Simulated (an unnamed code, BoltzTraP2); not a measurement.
**Strain and the band edges of AgI**

Wanted: volume and shear deformation potentials of AgI, with elastic constants from the same runs. The cell was relaxed beforehand at this level; its volume lies 5.7 % under that of the starting entry.

Calculated with the unnamed code; DFT LDA, scalar-relativistic, plane waves, PAW.

The database entry behind the starting cell differs from later determinations by our own check (about 0.3 % short), so it need not match the best structure at ambient conditions.

### Step 1. The structure

Symmetry: F-43m, No. 216, cubic system. Conventional cell: a = 6.348 Å, b = 6.348 Å, c = 6.348 Å, α = 90.00°, β = 90.00°, γ = 90.00°. Ag has 4 I at 2.75 Å nearest. Nearest to I lie 4 Ag at 2.75 Å. Farther neighbours and most contacts between anions are not listed.

### Step 2. Tighter thresholds

The runs that follow take small differences, which need a base closer to rest than an ordinary relaxation gives.

input.yaml

```yaml
crystal:
  lattice:
    - [0.0, 3.1740117259, 3.1740117259]
    - [3.1740117259, 0.0, 3.1740117259]
    - [3.1740117259, 3.1740117259, 0.0]
  atoms:
    - { symbol: Ag, position: [0.0, 0.0, 0.0] }
    - { symbol: I, position: [0.75, 0.75, 0.75] }
kpoints:
  mp_grid: { grid: [8, 8, 8] }
hamiltonian:
  xc: lda
scf:
  occupations: { method: fixed }
output:
  forces: true
  stress: true
  eigenvalues: true
relax:
  adjacent_minimum: "off"
  f_tol: 0.001
  max_steps: 60
  cell: { stress_tol: 0.01 }
```

The run is started by

```sh
$ dft run input.yaml --threads 2 --pin off --max-ram 5120MiB --backend cpu --events-out ev --progress --plain --runs-dir out
```

Numbers of over 12 decimals in the logs are rounded to 6 here.

The log of the run:

```text
Engine: dft, aarch64-unknown-linux-gnu
Pseudopotentials: kind: paw
Pseudopotential: Ag, paw, valence charge 19, recommended cutoff 420 eV (normal), Ag.paw
Pseudopotential: I, paw, valence charge 17, recommended cutoff 420 eV (normal), I.paw
Functional definition: SPW92
  exchange = slater_x
  correlation = pw_c
Crystal: 2 atoms, lattice volume = 63.952 Å³
Basis set: ecut = 420 eV, 1243 PW (Γ)
[...]
--- Relaxed structure (1 steps of the walk, 1 accepted, 1 SCFs on fresh bases) ---
  F+E_penalty+E_count = -14814.30895811 eV   max|allowed force component| = 4.626e-17 eV/Å   (the final SCF, on the basis selected at the relaxed cell)
  cell:  # Å, volume = 63.9522 Å³
    - [0.0, 3.1740117259, 3.1740117259]
    - [3.1740117259, 0.0, 3.1740117259]
    - [3.1740117259, 3.1740117259, 0.0]
  atoms:
    - { symbol: Ag, position: [0.0, 0.0, 0.0] }
    - { symbol: I, position: [0.75, 0.75, 0.75] }
[key lines of the parts left out:]
SCF converged after 7 iterations
Free energy (F): -14814.308958 eV
Fermi energy:    7.537612 eV
P = ⅓ Tr σ = 0.0004 GPa (0.004 kbar)
```

Elapsed: 4.3 s, on 2 threads of Arm Neoverse V2, shared host; peak memory 0.35 GiB; 8.4 s of CPU time.

Little changed from the start: no atom moved by 0.005 Å and no cell edge by 0.1 %.

This step gave:

```
free energy                         : -14814.3090 eV
pressure                            : 4.14e-4 GPa
energy per atom                     : -7407.1545 eV
volume per atom                     : 31.98 Å³
VBM k                               : 0, 0, 0
CBM k                               : 0, 0, 0
gap on the ground-state mesh        : 1.058 eV
direct gap on the ground-state mesh : 1.058 eV
```

### Step 3. Effective masses

Central differences along 13 directions give the curvature at each extremum. Two step lengths are used, which the caption names.

input.yaml, the sections that differ from step 2:

```yaml
scf:
  occupations: { method: gaussian, width: 0.01 }
  n_extra_bands: 8
output:
  eigenvalues: true
  eigenstates:
    kpoints:
      - [0.0, 0.0, 0.0]
      - [0.0, 0.004041277, 0.004041277]
      - [0.004041277, 0.0, 0.004041277]
      - [0.004041277, 0.004041277, 0.0]
      - [0.002857615, 0.002857615, 0.005715229]
      - [-0.002857615, 0.002857615, 0.0]
      - [0.002857615, 0.005715229, 0.002857615]
      - [-0.002857615, 0.0, 0.002857615]
      [... 98 more points cut here ...]
checkpoint:
  read: start.run
  write: ck
  compress: false
  write_wavefunctions: false
  write_every: 100000
# crystal, kpoints, hamiltonian: as in step 2
# relax: removed
```

The log of the run:

```text
[...]
Crystal: 2 atoms, lattice volume = 63.952 Å³
Basis set: ecut = 420 eV, 1243 PW (Γ)
Bands: 26, of which v1, the nominal top of the filled ones, is band 18 counted from 1 (17 counted from 0)
Symmetry: 24 space group operations
[...]
k-points: 29 of 512 (time reversal used)
[...]
--- Band table (eV; the first three rows and the last of 29) ---
  k-point 0: bands = [... 14 lower, 4.1128, 7.5376, 7.5376, 7.5376, 8.5953, 13.0774, 13.0774, 13.0774, ... 4 higher]
  k-point 1: bands = [... 14 lower, 4.1078, 6.7315, 7.4084, 7.4084, 9.2971, 12.8490, 13.2686, 13.2686, ... 4 higher]
  k-point 2: bands = [... 14 lower, 4.1076, 5.6046, 7.1111, 7.1111, 9.9380, 13.0692, 13.5776, 13.5776, ... 4 higher]
  k-point 28: bands = [... 14 lower, 4.3566, 4.4926, 5.0363, 5.6698, 12.3454, 12.5238, 13.7625, 14.3601, ... 4 higher]
[key lines of the parts left out:]
SCF converged after 3 iterations
Free energy (F): -14814.308958 eV
Fermi energy:    8.066487 eV
```

Elapsed: 7.4 s, on 2 threads; peak memory 0.34 GiB; 15 s of CPU time.

Numbers from this step:

| Quantity | Value |
| --- | --- |
| gap | 1.058 eV |
| least direct gap at the extrema | 1.058 eV |

Principal masses from central differences at 0.008 and 0.03 1/Å; none where several bands meet, where no mass tensor could be fitted or where the gap at the point is too small for a parabola. Band extrema:

| band | point | k1 | k2 | k3 | valleys in the zone | degeneracy | E - E_VBM (eV) | direct gap there (eV) | m1 (m_e) | m2 (m_e) | m3 (m_e) | DOS mass of one valley (m_e) | conductivity mass (m_e) | non-parabolicity (1/eV) |
| --- | --- | --- | --- | --- | --- | --- | --- | --- | --- | --- | --- | --- | --- | --- |
| conduction | Γ | 0 | 0 | 0 | 1 | 1 | 1.058 | 1.058 | 0.133 | 0.133 | 0.133 | 0.133 | 0.133 | - |
| valence | Γ | 0 | 0 | 0 | 1 | 3 | 0 | 1.058 | - | - | - | - | - | - |

The refined gap is 1.058 eV, within a few meV of the value on the ground-state mesh. The valence top is threefold here, which spin–orbit coupling would split.

### Step 4. Strained cell: uniform, +0.5 %

Uniform scaling of the cell gives the volume potentials and the stiffness against it.

The cell differs from the one that the last finished run ended in (a 4.489 → 4.511 Å, b 4.489 → 4.511 Å, c 4.489 → 4.511 Å).

input.yaml

```yaml
crystal:
  lattice:
    - [0.0, 3.1898817845, 3.1898817845]
    - [3.1898817845, 0.0, 3.1898817845]
    - [3.1898817845, 3.1898817845, 0.0]
  atoms:
    - { symbol: Ag, position: [0.0, 0.0, 0.0] }
    - { symbol: I, position: [0.75, 0.75, 0.75] }
kpoints:
  mp_grid: { grid: [6, 6, 6] }
hamiltonian:
  xc: lda
scf:
  occupations: { method: gaussian, width: 0.01 }
  n_extra_bands: 8
output:
  forces: true
  stress: true
  eigenvalues: true
  eigenstates: { kpoints: [[0.0, 0.0, 0.0], [0.0, 0.0, 0.0]] }
  write_potential: true
  volumetric_format: npy
```

The log of the run:

```text
[...]
Crystal: 2 atoms, lattice volume = 64.916 Å³
Basis set: ecut = 420 eV, 1243 PW (Γ)
Bands: 26, of which v1, the nominal top of the filled ones, is band 18 counted from 1 (17 counted from 0)
Symmetry: 24 space group operations
[...]
k-points: 16 of 216 (time reversal used)
[...]
k-point 0: bands = [... 14 lower, 3.9501, 7.3015, 7.3015, 7.3015, 8.3569, 12.8670, 12.8670, 12.8670, ... 4 higher]
  k-point 1: bands = [... 14 lower, 3.9436, 6.1395, 7.0900, 7.0900, 9.3258, 12.5976, 13.1675, 13.1675, ... 4 higher]
  k-point 2: bands = [... 14 lower, 3.9576, 4.7638, 6.6891, 6.6891, 9.8215, 13.4215, 13.4215, 13.4428, ... 4 higher]
  k-point 15: bands = [... 14 lower, 4.2171, 4.2327, 4.9999, 5.4491, 11.5966, 11.7072, 14.4854, 14.6024, ... 4 higher]
[key lines of the parts left out:]
SCF converged after 6 iterations
Free energy (F): -14814.305443 eV
Fermi energy:    7.829259 eV
P = ⅓ Tr σ = -0.5802 GPa (-5.802 kbar)
```

Run time: 1.7 s. Hardware: 2 threads; peak memory 0.32 GiB; 3.2 s of CPU time.

From the run's Fermi level; bands 1 to 18 are filled. Levels at the listed points:

| k1 | k2 | k3 | band 16 (eV) | band 17 (eV) | band 18 (eV) | band 19 (eV) | band 20 (eV) | band 21 (eV) |
| --- | --- | --- | --- | --- | --- | --- | --- | --- |
| 0 | 0 | 0 | -0.5278 | -0.5278 | -0.5278 | 0.5277 | 5.038 | 5.038 |
| 0 | 0 | 0 | -0.5278 | -0.5278 | -0.5278 | 0.5277 | 5.038 | 5.038 |

The pressure is -0.58 GPa.

The run ends at a pressure of -0.58 GPa.

### Step 5. Strained cell: uniform, -0.5 %

The same strain reversed: the difference of the two runs gives the linear term.

The cell differs from the one that the last finished run ended in (a 4.511 → 4.466 Å, b 4.511 → 4.466 Å, c 4.511 → 4.466 Å).

input.yaml, the sections that differ from step 4:

```yaml
crystal:
  lattice:
    - [0.0, 3.1581416673, 3.1581416673]
    - [3.1581416673, 0.0, 3.1581416673]
    - [3.1581416673, 3.1581416673, 0.0]
  atoms:
    - { symbol: Ag, position: [0.0, 0.0, 0.0] }
    - { symbol: I, position: [0.75, 0.75, 0.75] }
# kpoints, hamiltonian, scf, output: as in step 4
```

The log of the run:

```text
[...]
Crystal: 2 atoms, lattice volume = 62.998 Å³
Basis set: ecut = 420 eV, 1243 PW (Γ)
Bands: 26, of which v1, the nominal top of the filled ones, is band 18 counted from 1 (17 counted from 0)
Symmetry: 24 space group operations
[...]
k-points: 16 of 216 (time reversal used)
[...]
k-point 0: bands = [... 14 lower, 4.2794, 7.7817, 7.7817, 7.7817, 8.8401, 13.2931, 13.2931, 13.2931, ... 4 higher]
  k-point 1: bands = [... 14 lower, 4.2722, 6.5707, 7.5569, 7.5569, 9.8240, 13.0448, 13.6060, 13.6060, ... 4 higher]
  k-point 2: bands = [... 14 lower, 4.2871, 5.1346, 7.1324, 7.1324, 10.2943, 13.8663, 13.8663, 13.9578, ... 4 higher]
  k-point 15: bands = [... 14 lower, 4.5590, 4.5828, 5.3468, 5.8302, 12.0254, 12.2192, 14.9883, 15.0984, ... 4 higher]
[key lines of the parts left out:]
SCF converged after 7 iterations
Free energy (F): -14814.305147 eV
Fermi energy:    8.310959 eV
P = ⅓ Tr σ = 0.6648 GPa (6.648 kbar)
```

It took 1.9 s on 2 threads; peak memory 0.32 GiB.

From the run's Fermi level; bands 1 to 18 are filled. Levels at the listed points:

| k1 | k2 | k3 | band 16 (eV) | band 17 (eV) | band 18 (eV) | band 19 (eV) | band 20 (eV) | band 21 (eV) |
| --- | --- | --- | --- | --- | --- | --- | --- | --- |
| 0 | 0 | 0 | -0.5292 | -0.5292 | -0.5292 | 0.5291 | 4.982 | 4.982 |
| 0 | 0 | 0 | -0.5292 | -0.5292 | -0.5292 | 0.5291 | 4.982 | 4.982 |

The pressure is 0.66 GPa.

The run ends at a pressure of 0.66 GPa.

### Step 6. Strained cell: along z, +0.5 %

A stretch along z lowers the symmetry: it can split degenerate edges and shift valleys on the z axis against those on x and y.

The cell differs from the one that the last finished run ended in (a 4.466 → 4.500 Å, b 4.466 → 4.500 Å, c 4.466 → 4.489 Å).

input.yaml, the sections that differ from step 5:

```yaml
crystal:
  lattice:
    - [0.0, 3.1740117259, 3.1898817845]
    - [3.1740117259, 0.0, 3.1898817845]
    - [3.1740117259, 3.1740117259, 0.0]
  atoms:
    - { symbol: Ag, position: [0.0, 0.0, 0.0] }
    - { symbol: I, position: [0.75, 0.75, 0.75] }
# kpoints, hamiltonian, scf, output: as in step 5
```

The log of the run:

```text
[...]
Crystal: 2 atoms, lattice volume = 64.272 Å³
Basis set: ecut = 420 eV, 1243 PW (Γ)
Bands: 26, of which v1, the nominal top of the filled ones, is band 18 counted from 1 (17 counted from 0)
Symmetry: 8 space group operations
[...]
k-points: 30 of 216 (time reversal used)
[...]
k-point 0: bands = [... 14 lower, 4.0616, 7.4526, 7.4628, 7.4628, 8.5157, 13.0020, 13.0101, 13.0101, ... 4 higher]
  k-point 1: bands = [... 14 lower, 4.0543, 6.2813, 7.2396, 7.2475, 9.4897, 12.7445, 13.3064, 13.3176, ... 4 higher]
  k-point 2: bands = [... 14 lower, 4.0672, 4.8860, 6.8298, 6.8402, 9.9771, 13.5487, 13.5823, 13.6174, ... 4 higher]
  k-point 29: bands = [... 14 lower, 4.1838, 4.5469, 5.4355, 5.4355, 10.7118, 11.1508, 15.9018, 17.1732, ... 4 higher]
[key lines of the parts left out:]
SCF converged after 6 iterations
Free energy (F): -14814.306945 eV
Fermi energy:    7.989240 eV
P = ⅓ Tr σ = -0.1884 GPa (-1.884 kbar)
```

The job ended after 2.9 s (2 threads; peak memory 0.35 GiB; 5.5 s of CPU time).

From the run's Fermi level; bands 1 to 18 are filled. Levels at the listed points:

| k1 | k2 | k3 | band 16 (eV) | band 17 (eV) | band 18 (eV) | band 19 (eV) | band 20 (eV) | band 21 (eV) |
| --- | --- | --- | --- | --- | --- | --- | --- | --- |
| 0 | 0 | 0 | -0.5367 | -0.5265 | -0.5265 | 0.5264 | 5.013 | 5.021 |
| 0 | 0 | 0 | -0.5367 | -0.5265 | -0.5265 | 0.5264 | 5.013 | 5.021 |

At this level the gap is 1.05 eV on the k-mesh of the self-consistent run, which can miss the band edges.

### Step 7. Strained cell: along z, -0.5 %

The same strain reversed: the difference of the two runs gives the linear term.

The cell differs from the one that the last finished run ended in (a 4.500 → 4.478 Å, b 4.500 → 4.478 Å, γ 59.8 → 60.2°).

Edit input.yaml of step 6 so:

```diff
@@ -2,4 +2,4 @@
   lattice:
-    - [0.0, 3.1740117259, 3.1898817845]
-    - [3.1740117259, 0.0, 3.1898817845]
+    - [0.0, 3.1740117259, 3.1581416673]
+    - [3.1740117259, 0.0, 3.1581416673]
     - [3.1740117259, 3.1740117259, 0.0]
```

The log of the run:

```text
[...]
Crystal: 2 atoms, lattice volume = 63.632 Å³
Basis set: ecut = 420 eV, 1243 PW (Γ)
Bands: 26, of which v1, the nominal top of the filled ones, is band 18 counted from 1 (17 counted from 0)
Symmetry: 8 space group operations
[...]
k-points: 30 of 216 (time reversal used)
[...]
k-point 0: bands = [... 14 lower, 4.1715, 7.6161, 7.6161, 7.6262, 8.6767, 13.1466, 13.1466, 13.1549, ... 4 higher]
  k-point 1: bands = [... 14 lower, 4.1640, 6.4250, 7.3952, 7.4032, 9.6558, 12.8936, 13.4522, 13.4640, ... 4 higher]
  k-point 2: bands = [... 14 lower, 4.1771, 5.0096, 6.9775, 6.9880, 10.1347, 13.7016, 13.7253, 13.7897, ... 4 higher]
  k-point 29: bands = [... 14 lower, 4.3046, 4.6865, 5.5459, 5.5459, 10.8229, 11.2553, 16.1596, 17.3639, ... 4 higher]
[key lines of the parts left out:]
SCF converged after 6 iterations
Free energy (F): -14814.306877 eV
Fermi energy:    8.151466 eV
P = ⅓ Tr σ = 0.2261 GPa (2.261 kbar)
```

The job ended after 2.8 s (2 threads; peak memory 0.34 GiB; 5.4 s of CPU time).

From the run's Fermi level; bands 1 to 18 are filled. Levels at the listed points:

| k1 | k2 | k3 | band 16 (eV) | band 17 (eV) | band 18 (eV) | band 19 (eV) | band 20 (eV) | band 21 (eV) |
| --- | --- | --- | --- | --- | --- | --- | --- | --- |
| 0 | 0 | 0 | -0.5354 | -0.5354 | -0.5252 | 0.5252 | 4.995 | 4.995 |
| 0 | 0 | 0 | -0.5354 | -0.5354 | -0.5252 | 0.5252 | 4.995 | 4.995 |

The run ends at a pressure of 0.23 GPa.

(Part 1 of 2 ends here.)

[Launcher and loader lines and one remark on files are left out of these logs.]

[Logs are printed without paths, hosts, clocks, repeated set-up lines and the standing remarks that a program may print on its own settings, such as how far it seeks lower states.]

[Hosts, paths, dates, database ids (printed as entryN), source tags and the programs' standing remarks are cut or masked in the printed files.]
